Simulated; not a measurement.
# Mn3Sn: which magnetic order is lowest, part 2 of 2

Does Mn3Sn prefer parallel or opposed moments?

Plane-wave spin-polarised DFT; first run at PBE; each input names its own settings.

So far, largest site moment (μB): step 2 (start 1: ferro ++++++) 3.15; step 3 (run 2 (antiferro +++−−−)) 3.14; step 4 (order 3, typed as antiferro +−+−+−) 2.96.

## (5) Order 4, typed as antiferro ++−+−−

Level of this step: PBE; plane-wave spin-polarised DFT, collinear, PAW, self-consistent single point; PAW set soft_1.

The density is converged from the given moments; the state reached depends on that start.

The input, input.yaml:

```yaml
crystal:
  lattice:
    - [5.67, 0.0, 0.0]
    - [-2.835, 4.9103640395, 0.0]
    - [0.0, 0.0, 4.53]
  atoms:
    - { symbol: Mn, position: [0.833, 0.666, 0.25], spin: 3.5 }
    - { symbol: Mn, position: [0.167, 0.833, 0.75], spin: 3.5 }
    - { symbol: Mn, position: [0.334, 0.167, 0.25], spin: -3.5 }
    - { symbol: Mn, position: [0.167, 0.334, 0.75], spin: 3.5 }
    - { symbol: Mn, position: [0.833, 0.167, 0.25], spin: -3.5 }
    - { symbol: Mn, position: [0.666, 0.833, 0.75], spin: -3.5 }
    - { symbol: Sn, position: [0.3333333333, 0.6666666667, 0.25] }
    - { symbol: Sn, position: [0.6666666667, 0.3333333333, 0.75] }
magnetization:
  spin_polarized: true
kpoints:
  mp_grid: { grid: [8, 8, 8] }
hamiltonian:
  xc: pbe
  pseudopotentials: { kind: paw, paw: { folder: soft_1 } }
scf:
  occupations: { method: fermi_dirac, width: 0.05 }
  lower_state_search: "off"
checkpoint:
  write: ground.run
  compress: false
  write_wavefunctions: false
  write_every: 100000
```

On the command line:

```
$ dft run input.yaml --threads 4 --pin off --max-ram 15360MiB --backend cpu --events-out ev --progress --plain --runs-dir out
```

Numbers of over 12 decimals in the logs are rounded to 6 here.

Log:

```text
[...]
Crystal: 8 atoms, lattice volume = 126.123 Å³
Basis set: ecut = 420 eV, 2451 PW (Γ)
Bands: 84, of which v1, the nominal top of the filled ones, is band 59 counted from 1 (58 counted from 0)
Symmetry: 2 space group operations
[...]
k-points: 170 of 512 (time reversal used)
[...]
Starting moments: Σ|m| = 21 μB on 6 of 8 sites
[...]
Per-site moments (μB) at R_I (Å): [(3.196436, 1.151946), (2.847107, 1.151946), (-3.082812, 1.151946), (3.082816, 1.151946), (-2.847102, 1.151946), (-3.196435, 1.151946), (-0.00329615, 1.151946), (0.00329606, 1.151946)]
Free energy (F): -35440.051743 eV
[...]
Internal energy: -35439.967025 eV  (E = F + TS)
E sigma→0 (E₀):  -35440.009384 eV
Entropy (-TS):   -0.084718 eV (-10.590 meV/atom)
Fermi energy:    15.208945 eV
[...]
[key lines of the parts left out:]
SCF converged after 26 iterations
Magnetization: 0.0000 μB (59.0000 up, 59.0000 down)
```

Elapsed: 2.8 min, on 4 threads of Arm Neoverse V2, shared host; peak memory 2.4 GiB; 11 min of CPU time.

The run ends antiferromagnetic, with moments up to 3.20 μB, 27.0 meV an atom below the first run in free energy.

## (6) Start 5: ferri +++−+−

input.yaml, the sections that differ from step 5:

```yaml
crystal:
  lattice:
    - [5.67, 0.0, 0.0]
    - [-2.835, 4.9103640395, 0.0]
    - [0.0, 0.0, 4.53]
  atoms:
    - { symbol: Mn, position: [0.833, 0.666, 0.25], spin: 3.5 }
    - { symbol: Mn, position: [0.167, 0.833, 0.75], spin: 3.5 }
    - { symbol: Mn, position: [0.334, 0.167, 0.25], spin: 3.5 }
    - { symbol: Mn, position: [0.167, 0.334, 0.75], spin: -3.5 }
    - { symbol: Mn, position: [0.833, 0.167, 0.25], spin: 3.5 }
    - { symbol: Mn, position: [0.666, 0.833, 0.75], spin: -3.5 }
    - { symbol: Sn, position: [0.3333333333, 0.6666666667, 0.25] }
    - { symbol: Sn, position: [0.6666666667, 0.3333333333, 0.75] }
# magnetization, kpoints, hamiltonian, scf, checkpoint: as in step 5
```

Log:

```text
[...]
Crystal: 8 atoms, lattice volume = 126.123 Å³
Basis set: ecut = 420 eV, 2451 PW (Γ)
Bands: 84, of which v1, the nominal top of the filled ones, is band 59 counted from 1 (58 counted from 0)
Symmetry: 4 space group operations
[...]
k-points: 105 of 512 (time reversal used)
[...]
Starting moments: Σ|m| = 21 μB on 6 of 8 sites
[...]
Per-site moments (μB) at R_I (Å): [(2.879714, 1.151946), (3.157180, 1.151946), (2.879714, 1.151946), (-3.138254, 1.151946), (3.041947, 1.151946), (-3.138254, 1.151946), (-0.047266, 1.151946), (-0.042340, 1.151946)]
Free energy (F): -35439.888611 eV
[...]
Internal energy: -35439.806410 eV  (E = F + TS)
E sigma→0 (E₀):  -35439.847511 eV
Entropy (-TS):   -0.082201 eV (-10.275 meV/atom)
Fermi energy:    15.145046 eV
[...]
[key lines of the parts left out:]
SCF converged after 19 iterations
Magnetization: 5.6569 μB (61.8285 up, 56.1715 down)
```

The job ended after 74 s (4 threads; peak memory 1.6 GiB; 4.9 min of CPU time).

The run ends ferrimagnetic, with moments up to 3.16 μB, 6.64 meV an atom below the first run in free energy.

## (7) Start 6: ferri +++++−

input.yaml, as its differences from that of step 6:

```diff
@@ -9,3 +9,3 @@
     - { symbol: Mn, position: [0.334, 0.167, 0.25], spin: 3.5 }
-    - { symbol: Mn, position: [0.167, 0.334, 0.75], spin: -3.5 }
+    - { symbol: Mn, position: [0.167, 0.334, 0.75], spin: 3.5 }
     - { symbol: Mn, position: [0.833, 0.167, 0.25], spin: 3.5 }
```

Log:

```text
[...]
Crystal: 8 atoms, lattice volume = 126.123 Å³
Basis set: ecut = 420 eV, 2451 PW (Γ)
Bands: 84, of which v1, the nominal top of the filled ones, is band 59 counted from 1 (58 counted from 0)
Symmetry: 4 space group operations
[...]
k-points: 105 of 512 (time reversal used)
[...]
Starting moments: Σ|m| = 21 μB on 6 of 8 sites
[...]
Per-site moments (μB) at R_I (Å): [(3.007297, 1.151946), (2.999901, 1.151946), (3.017759, 1.151946), (2.999901, 1.151946), (3.007297, 1.151946), (-3.446483, 1.151946), (-0.082812, 1.151946), (-0.082458, 1.151946)]
Free energy (F): -35439.824352 eV
[...]
Internal energy: -35439.748029 eV  (E = F + TS)
E sigma→0 (E₀):  -35439.786190 eV
Entropy (-TS):   -0.076323 eV (-9.540 meV/atom)
Fermi energy:    15.100096 eV
[...]
[key lines of the parts left out:]
SCF converged after 21 iterations
Magnetization: 11.5322 μB (64.7661 up, 53.2339 down)
```

The job ended after 85 s (4 threads; peak memory 1.6 GiB; 5.6 min of CPU time).

The run ends ferrimagnetic, with moments up to 3.45 μB, 1.39 meV an atom above the first run in free energy.

## (8) Energies of the orders

Lowest of the starts tried; no proof of the ground state. Ranking, by row:

| typed order | final state | order kept | energy over the lowest (meV an atom) | energy (meV a magnetic atom) | largest moment (μB) | net moment (μB a cell) | atoms |
| --- | --- | --- | --- | --- | --- | --- | --- |
| antiferro ++-+-- | antiferromagnetic | yes | 0 | 0 | 3.196 | 0 | 8 |
| antiferro +-+-+- | antiferromagnetic | yes | 18.55 | 24.73 | 2.965 | 0 | 8 |
| ferri +++-+- | ferrimagnetic | yes | 20.39 | 27.19 | 3.157 | 5.657 | 8 |
| ferro ++++++ | ferromagnetic | yes | 27.04 | 36.05 | 3.15 | 18.87 | 8 |
| ferri +++++- | ferrimagnetic | yes | 28.42 | 37.9 | 3.446 | 11.53 | 8 |
| antiferro +++--- | antiferromagnetic | yes | 59.99 | 79.99 | 3.142 | 0 | 8 |

## (9) Summary of results

```json
{
  "lowest state found": "antiferromagnetic (typed antiferro ++−+−−)",
  "largest site moment in that state": "3.20 μB",
  "net moment a cell in that state": "0 μB",
  "next state": "antiferromagnetic, 24.7 meV a magnetic atom higher"
}
```

Of the runs that finished, the antiferromagnetic state from the start «antiferro ++−+−−» lies lowest, with moments up to 3.20 μB, 25 meV a magnetic atom below the next, another antiferromagnetic state. The moment on Mn6 and its copies runs from 2.96 to 3.45 μB over the orders, a modest change.

**Limits.** Only free energies at a smearing of 0.05 eV are compared; with states at the Fermi level the differences shift at zero width. Only 6 distinct collinear end states were compared; further patterns, canted and longer-period orders are not in the ranking. Computed site moments are spin alone, inside a sphere; measured ones hold the orbital part as well. The cell is a database entry; whether it is the phase that this substance takes at low temperature was not checked, so the results belong to this structure alone. The program's own search for lower states was off in the run that this rests on.

Computed beside measured:

```
        quantity  measured            PBE
moment (Mn) (μB)         3  3.20 (+6.5 %)
```

Measured values from arxiv:2306.04312 (2023).

How well it matches: The moment is off by +6.5 %. No cell relaxation is part of this session.

[Logs and program files are shortened in this print: banners, set-up blocks, solver, clock and traceback lines can be left out without a mark of their own.]

[Logs are printed without paths, hosts, clocks, repeated set-up lines and the standing remarks that a program may print on its own settings, such as how far it seeks lower states.]

[Hosts, paths, dates, database ids (printed as entryN), source tags and the programs' standing remarks are cut or masked in the printed files.]

[Where a cell is said to come from a database of computed structures, the database is the Materials Project.]
